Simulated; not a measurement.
# Quasiparticle gap of In2Se3 (layers cut from the bulk crystal), part 2 of 3

Aim: the quasiparticle gap of In2Se3 (layers cut from the bulk crystal), starting from PBEsol.

PBEsol, then G0W0 on it, plane waves, PAW. Known limits of the many-body steps: finite bands, screening cutoff and k mesh; no spin-orbit coupling in G0W0; d shells not analysed; screening cutoff under 40 eV in some runs.

So far. Step 2 (The PBEsol band structure): Over mesh and path the gap is 0.367 eV, from k = (0.100, 0.000, 0.000) to k = (0.500, 0.000, 0.000). The least direct gap found is 0.628 eV, at k = (0.500, 0.000, 0.000). The program's warnings for this run: xc potential rough in thin density.

## 3. The quasiparticle correction

G0W0 replaces the xc potential by a self-energy built once from the orbitals of the start. Levels are corrected in the window of bands that the input names, at points of the mesh.

This step: G0W0 on PBEsol, plane waves, PAW; PAW set soft_1.

Contents of input.yaml:

```yaml
crystal:
  lattice:
    - [3.9010316537, 0.0005764493, 0.0]
    - [-1.9515920352, 3.3786674895, 0.0]
    - [0.0, 0.0, 36.0]
  atoms:
    - { symbol: Se, position: [0.3357286195, 0.6691266763, 0.4114452661] }
    - { symbol: In, position: [0.6689993375, 0.3357468449, 0.4490245448] }
    - { symbol: Se, position: [0.002670878, 0.002662688, 0.5] }
    - { symbol: In, position: [0.3363424185, 0.6695785311, 0.5509754552] }
    - { symbol: Se, position: [0.6696131365, 0.3361986997, 0.5885547339] }
  periodic: [true, true, false]
kpoints:
  mp_grid: { grid: [6, 6, 1] }
hamiltonian:
  xc: pbesol
  pseudopotentials: { kind: paw, paw: { folder: soft_1 }, xc_functional: pbe }
scf:
  occupations: { method: fixed }
  convergence: { dr2_threshold: 1.0e-10 }
gw:
  n_empty_bands: 380
  ecut_chi: 50.0
  qp_bands: [v2, c2]
  qp_kpoints: band_edges
  screening: { model: contour_deformation }
```

Launch:

```console
$ dft run input.yaml --threads 4 --pin off --max-ram 17510MiB --backend cpu --events-out ev --progress --plain --runs-dir out
```

Numbers of over 12 decimals in the logs are rounded to 6 here.

Output:

```text
[...]
Crystal: 5 atoms, lattice volume = 474.531 Å³
Basis set: ecut = 420 eV, 9401 PW (Γ)
Bands: 45, of which v1, the nominal top of the filled ones, is band 37 counted from 1 (36 counted from 0)
Symmetry: 2 space group operations
[...]
k-points: 20 of 36
[...]
iter 1 solved again at ethr=3.10e-3 eV; its pass at ethr=3.10e-3 eV (dr2=2.29e0 eV) is discarded
[...]
SCF iter  12: F=-27325.889250 eV  HF=-27325.889250 eV  |F-HF|=2.07e-10  |Δ(HF+E_count)|=  4.73e-11  Δρ=4.73e-8  dr2=1.32e-11  ethr=1.00e-12  ⟨swp⟩=23.1  Hψ=6046  notcnv=0
SCF 1 converged in 12 iterations: F = -27325.889250 eV  dr2 = 1.32e-11
[...]
NSCF: frozen V_eff on 20 k-points
G₀W₀ screening: q 1/20
[... further progress lines ...]
[...]
SCF converged after 12 iterations
Free energy (F): -27325.889250 eV
[...]
Internal energy: -27325.889250 eV  (E = F + TS)
E sigma→0 (E₀):  -27325.889250 eV
Fermi energy:    -6.131331 eV
[...]
--- Band table (eV; the first three rows and the last of 20) ---
  k-point 0: bands = [... 33 lower, -6.2441, -6.2426, -6.1479, -6.1458, -4.5459, -3.1542, -2.9136, -0.9583 (-0.9583°), ... 4 higher]
  k-point 1: bands = [... 33 lower, -7.1820, -6.7284, -6.5623, -6.1313, -3.5501, -3.2558, -1.7884, -0.8952 (-0.8952°), ... 4 higher]
  k-point 2: bands = [... 33 lower, -7.6377, -7.1250, -6.5689, -6.2876, -5.0878, -2.9873, -2.1168, -0.5444, ... 4 higher]
  k-point 19: bands = [... 33 lower, -8.0956, -7.3696, -6.5053, -6.3818, -5.7536, -3.2903, -2.2590, -0.8008, ... 4 higher]
  ° read free of the cell's end (the report's vacuum.weakly_bound_levels)
--- G₀W₀: contour deformation, 8 samples at zero and on the imaginary axis and 1 off it, 36 q-points, 380 empty bands' worth ---
  eigenvalues of the whole cell's RPA ε∞ on this k-mesh (on a slab, of 1 + 4πα/V) = 1.2229, 5.5328, 5.5341; static W/v taken at q = 0 is 0.371464
  gw.qp_kpoints: band_edges: 20 of 20 stored k-points solved, in 1 pass; an edge of the gap read off the rows below is read off those points alone
  `?` marks the rows in doubt; gw_qp.tsv's column doubts and the gw_qp event give each row's grounds
    ik  band        ε_KS         Σx   Σc(E_QP)       V_xc       Z   E_QP_lin       E_QP  E_QP is
     0    36     -6.1479   -18.2123     1.9729   -16.0849  0.6815    -6.3054    -6.3022  root
     0    37     -6.1458   -18.2127     1.9722   -16.0863  0.6815    -6.3031    -6.2999  root
     0    38     -4.5459   -11.0515    -2.7846   -14.3306  0.7076    -3.9881    -4.0514  root ?
     0    39     -3.1542   -10.0097    -3.3067   -14.2967  0.7112    -2.4300    -2.1739  root ?
     1    36     -6.5623   -17.7343     2.1092   -15.4468  0.6690    -6.7450    -6.7405  root
     1    37     -6.1313   -18.0151     1.9342   -15.9423  0.6833    -6.2723    -6.2699  root
     1    38     -3.5501   -11.2069    -3.3182   -15.0762  0.6952    -2.9025    -2.9990  root ?
     1    39     -3.2558   -10.3953    -3.2152   -14.5558  0.7012    -2.5855    -2.3105  root ?
     2    36     -6.5689   -17.3453     2.1622   -14.9800  0.6693    -6.7787    -6.7721  root
     2    37     -6.2876   -17.9495     1.9746   -15.8220  0.6811    -6.4436    -6.4404  root
     2    38     -5.0878   -10.2894    -2.8952   -13.6465  0.7066    -4.5751    -4.6259  root
     2    39     -2.9873   -10.2801    -3.4617   -14.7078  0.6935    -2.2809    -2.0214  root ?
     3    36     -6.5057   -17.5203     2.1436   -15.1754  0.6695    -6.7119    -6.7070  root
     3    37     -6.3815   -17.9489     2.0025   -15.7854  0.6779    -6.5460    -6.5424  root
     3    38     -5.7532   -10.6572    -2.4651   -13.5361  0.7043    -5.3062    -5.3393  root
     3    39     -3.2899    -9.7030    -3.3913   -14.0319  0.6974    -2.6280    -2.3523  root ?
     4    36     -6.5638   -17.7341     2.1095   -15.4462  0.6690    -6.7466    -6.7421  root
     4    37     -6.1324   -18.0137     1.9346   -15.9403  0.6833    -6.2735    -6.2711  root
     4    38     -3.5475   -11.2035    -3.3197   -15.0744  0.6952    -2.8999    -2.9964  root ?
     4    39     -3.2583   -10.3994    -3.2139   -14.5586  0.7013    -2.5878    -2.3129  root ?
     5    36     -6.9502   -17.2045     2.1872   -14.8153  0.6730    -7.1613    -7.1522  root
     5    37     -6.3779   -17.4717     2.0738   -15.2184  0.6755    -6.5614    -6.5573  root
     5    38     -3.7101   -11.2995    -3.2690   -15.1030  0.6931    -3.0891    -3.1754  root ?
     5    39     -3.0911   -10.9336    -3.3353   -15.2335  0.7165    -2.3589    -2.1266  root ?
     6    36     -7.1387   -16.8805     2.2231   -14.4525  0.6507    -7.3530    -7.3436  root
     6    37     -6.4878   -17.6113     2.0909   -15.3340  0.6739    -6.6789    -6.6742  root
     6    38     -4.5796   -11.1234    -2.8425   -14.4517  0.6996    -4.0339    -4.0938  root ?
     6    39     -3.0899   -10.6496    -3.3305   -14.9271  0.6911    -2.4085    -2.1429  root ?
     7    36     -7.1381   -16.8804     2.2229   -14.4525  0.6505    -7.3522    -7.3430  root
     7    37     -6.4882   -17.6110     2.0912   -15.3334  0.6739    -6.6793    -6.6746  root
     7    38     -4.5791   -11.1214    -2.8434   -14.4507  0.6996    -4.0333    -4.0932  root ?
     7    39     -3.0897   -10.6517    -3.3303   -14.9291  0.6910    -2.4082    -2.1425  root ?
     8    36     -6.9500   -17.2039     2.1873   -14.8146  0.6731    -7.1610    -7.1519  root
     8    37     -6.3780   -17.4714     2.0741   -15.2178  0.6754    -6.5615    -6.5574  root
     8    38     -3.7075   -11.2979    -3.2703   -15.1030  0.6931    -3.0863    -3.1728  root ?
     8    39     -3.0926   -10.9353    -3.3346   -15.2345  0.7150    -2.3619    -2.1279  root ?
     9    36     -6.5627   -17.7342     2.1093   -15.4466  0.6690    -6.7454    -6.7409  root
     9    37     -6.1316   -18.0147     1.9343   -15.9418  0.6833    -6.2726    -6.2702  root
     9    38     -3.5494   -11.2060    -3.3186   -15.0757  0.6952    -2.9018    -2.9983  root ?
     9    39     -3.2565   -10.3964    -3.2148   -14.5566  0.7013    -2.5860    -2.3112  root ?
    10    36     -6.5682   -17.3458     2.1616   -14.9811  0.6693    -6.7779    -6.7713  root
    10    37     -6.2889   -17.9484     1.9752   -15.8202  0.6810    -6.4450    -6.4419  root
    10    38     -5.0887   -10.2889    -2.8948   -13.6456  0.7066    -4.5761    -4.6269  root
    10    39     -2.9880   -10.2801    -3.4615   -14.7074  0.6936    -2.2816    -2.0222  root ?
    11    36     -7.1383   -16.8798     2.2230   -14.4519  0.6507    -7.3526    -7.3432  root
    11    37     -6.4873   -17.6125     2.0906   -15.3355  0.6740    -6.6782    -6.6736  root
    11    38     -4.5821   -11.1225    -2.8416   -14.4498  0.6996    -4.0366    -4.0964  root ?
    11    39     -3.0894   -10.6497    -3.3306   -14.9274  0.6911    -2.4079    -2.1422  root ?
    12    36     -7.3340   -16.5340     2.2803   -14.0437  0.6480    -7.5496    -7.5439  root
    12    37     -6.9042   -17.4743     2.1460   -15.1296  0.6814    -7.1091    -7.1030  root
    12    38     -3.8025   -10.8537    -3.2745   -14.6527  0.6965    -3.1966    -3.2780  root ?
    12    39     -3.7984   -10.8517    -3.2765   -14.6527  0.6965    -3.1922    -3.2737  root ?
    13    36     -7.1380   -16.8802     2.2229   -14.4523  0.6505    -7.3521    -7.3429  root
    13    37     -6.4881   -17.6113     2.0911   -15.3338  0.6739    -6.6791    -6.6744  root
    13    38     -4.5797   -11.1212    -2.8431   -14.4502  0.6996    -4.0340    -4.0939  root ?
    13    39     -3.0895   -10.6517    -3.3303   -14.9292  0.6910    -2.4080    -2.1423  root ?
    14    36     -6.5687   -17.3454     2.1620   -14.9803  0.6693    -6.7785    -6.7719  root
    14    37     -6.2879   -17.9492     1.9748   -15.8215  0.6811    -6.4440    -6.4408  root
    14    38     -5.0880   -10.2893    -2.8951   -13.6463  0.7066    -4.5753    -4.6261  root
    14    39     -2.9875   -10.2801    -3.4617   -14.7077  0.6935    -2.2811    -2.0216  root ?
    15    36     -6.9503   -17.2047     2.1871   -14.8155  0.6730    -7.1614    -7.1523  root
    15    37     -6.3778   -17.4718     2.0737   -15.2186  0.6754    -6.5614    -6.5573  root
    15    38     -3.7110   -11.3000    -3.2685   -15.1031  0.6930    -3.0901    -3.1764  root ?
    15    39     -3.0906   -10.9330    -3.3356   -15.2331  0.7170    -2.3579    -2.1261  root ?
    16    36     -6.5045   -17.5216     2.1428   -15.1776  0.6696    -6.7106    -6.7057  root
    16    37     -6.3829   -17.9480     2.0032   -15.7837  0.6779    -6.5476    -6.5440  root
    16    38     -5.7549   -10.6573    -2.4639   -13.5348  0.7043    -5.3081    -5.3412  root
    16    39     -3.2914    -9.7019    -3.3908   -14.0304  0.6974    -2.6296    -2.3538  root ?
    17    36     -7.1385   -16.8799     2.2230   -14.4520  0.6507    -7.3529    -7.3434  root
    17    37     -6.4871   -17.6126     2.0905   -15.3357  0.6740    -6.6781    -6.6734  root
    17    38     -4.5823   -11.1232    -2.8413   -14.4502  0.6996    -4.0368    -4.0966  root ?
    17    39     -3.0895   -10.6489    -3.3306   -14.9266  0.6911    -2.4080    -2.1423  root ?
    18    36     -7.1388   -16.8804     2.2231   -14.4524  0.6506    -7.3532    -7.3437  root
    18    37     -6.4875   -17.6118     2.0907   -15.3347  0.6739    -6.6786    -6.6739  root
    18    38     -4.5805   -11.1238    -2.8419   -14.4515  0.6996    -4.0349    -4.0947  root ?
    18    39     -3.0898   -10.6488    -3.3305   -14.9264  0.6911    -2.4085    -2.1428  root ?
    19    36     -6.5053   -17.5206     2.1434   -15.1760  0.6695    -6.7116    -6.7066  root
    19    37     -6.3818   -17.9487     2.0027   -15.7850  0.6779    -6.5464    -6.5428  root
    19    38     -5.7536   -10.6572    -2.4648   -13.5358  0.7043    -5.3067    -5.3398  root
    19    39     -3.2903    -9.7027    -3.3912   -14.0315  0.6974    -2.6284    -2.3527  root ?
```

Wall time 15 min (4 threads of Arm Neoverse V1, shared host); peak memory 3.7 GiB.

This step gave:

```
bands summed                                    : 417
plane waves in the screening matrix             : 365
q-points in the mesh                            : 36
G0W0 gap over the corrected points              : 0.9287 eV
k of the valence top                            : 0, 0.1667, 0
k of the conduction bottom                      : -0.5, 0, 0
starting gap on the mesh                        : 0.3765 eV
Z at the valence top                            : 0.6833
Z at the conduction bottom                      : 0.7043
least direct G0W0 gap over the corrected points : 1.203 eV
```

Over all 20 irreducible mesh points the G0W0 gap is 0.929 eV, from k = (0.000, 0.167, 0.000) to k = (-0.500, 0.000, 0.000). The PBEsol gap of this run on the mesh is 0.376 eV. The two states that bound the G0W0 gap lie that far apart at the start, so the correction of the gap is 0.929 − 0.376 = +0.553 eV. The program marks 34 of the 80 corrected levels as in doubt (Σc rises, energies apart), neither edge state among them.

Labels follow the order of the start: v1 is the top filled band, c1 the lowest empty one; levels that stay degenerate share a row, the window can cut a multiplet, doubted levels are not marked in this list, bands outside the window were not corrected, and the list may be a part of the corrected levels. Levels before and after the correction, in eV, zero at the valence-band top of each column:

```csv
,conduction bottom,valence top
Kohn-Sham,0.38,0.00
G0W0,0.93,0.00
```

```csv
,level,occupation,energy (eV)
Kohn-Sham,(0 0.167 0) v2,2,-0.431
Kohn-Sham,(0 0.167 0) v1,2,0.000
Kohn-Sham,(0 0.167 0) c1,0,2.581
Kohn-Sham,(0 0.167 0) c2,0,2.875
Kohn-Sham,(-0.5 0 0) v2,2,-0.373
Kohn-Sham,(-0.5 0 0) v1,2,-0.252
Kohn-Sham,(-0.5 0 0) c1,0,0.376
Kohn-Sham,(-0.5 0 0) c2,0,2.840
G0W0,(0 0.167 0) v2,2,-0.471
G0W0,(0 0.167 0) v1,2,0.000
G0W0,(0 0.167 0) c1,0,3.271
G0W0,(0 0.167 0) c2,0,3.959
G0W0,(-0.5 0 0) v2,2,-0.436
G0W0,(-0.5 0 0) v1,2,-0.274
G0W0,(-0.5 0 0) c1,0,0.929
G0W0,(-0.5 0 0) c2,0,3.916
```

The parts of the quasiparticle energy for the two states that bound the G0W0 gap, in eV on the run's own scale (QP = start + Σx + Σc − Vxc, with Σc at the quasiparticle energy):

```csv
edge,k,band,start,Σx,Σc,Vxc,Z,QP
valence top,"(0.000, 0.167, 0.000)",37,−6.131,−18.015,1.934,−15.942,0.683,−6.270
conduction bottom,"(-0.500, 0.000, 0.000)",38,−5.755,−10.657,−2.464,−13.535,0.704,−5.341
```

(Part 2 of 3 ends here.)

[Paths, hosts, dates, memory and timing lines, banners, echoed tables and standing remarks are left out of the program output.]

[Logs are printed without paths, hosts, clocks, repeated set-up lines and the standing remarks that a program may print on its own settings, such as how far it seeks lower states.]

[Runs of the session that timed out or met a known fault of the program may be left out.]

[Cells called generated may have been cut or substituted from an entry of the Crystallography Open Database or the Materials Project.]

[Hosts, paths, dates, database ids (printed as entryN), source tags and the programs' standing remarks are cut or masked in the printed files.]
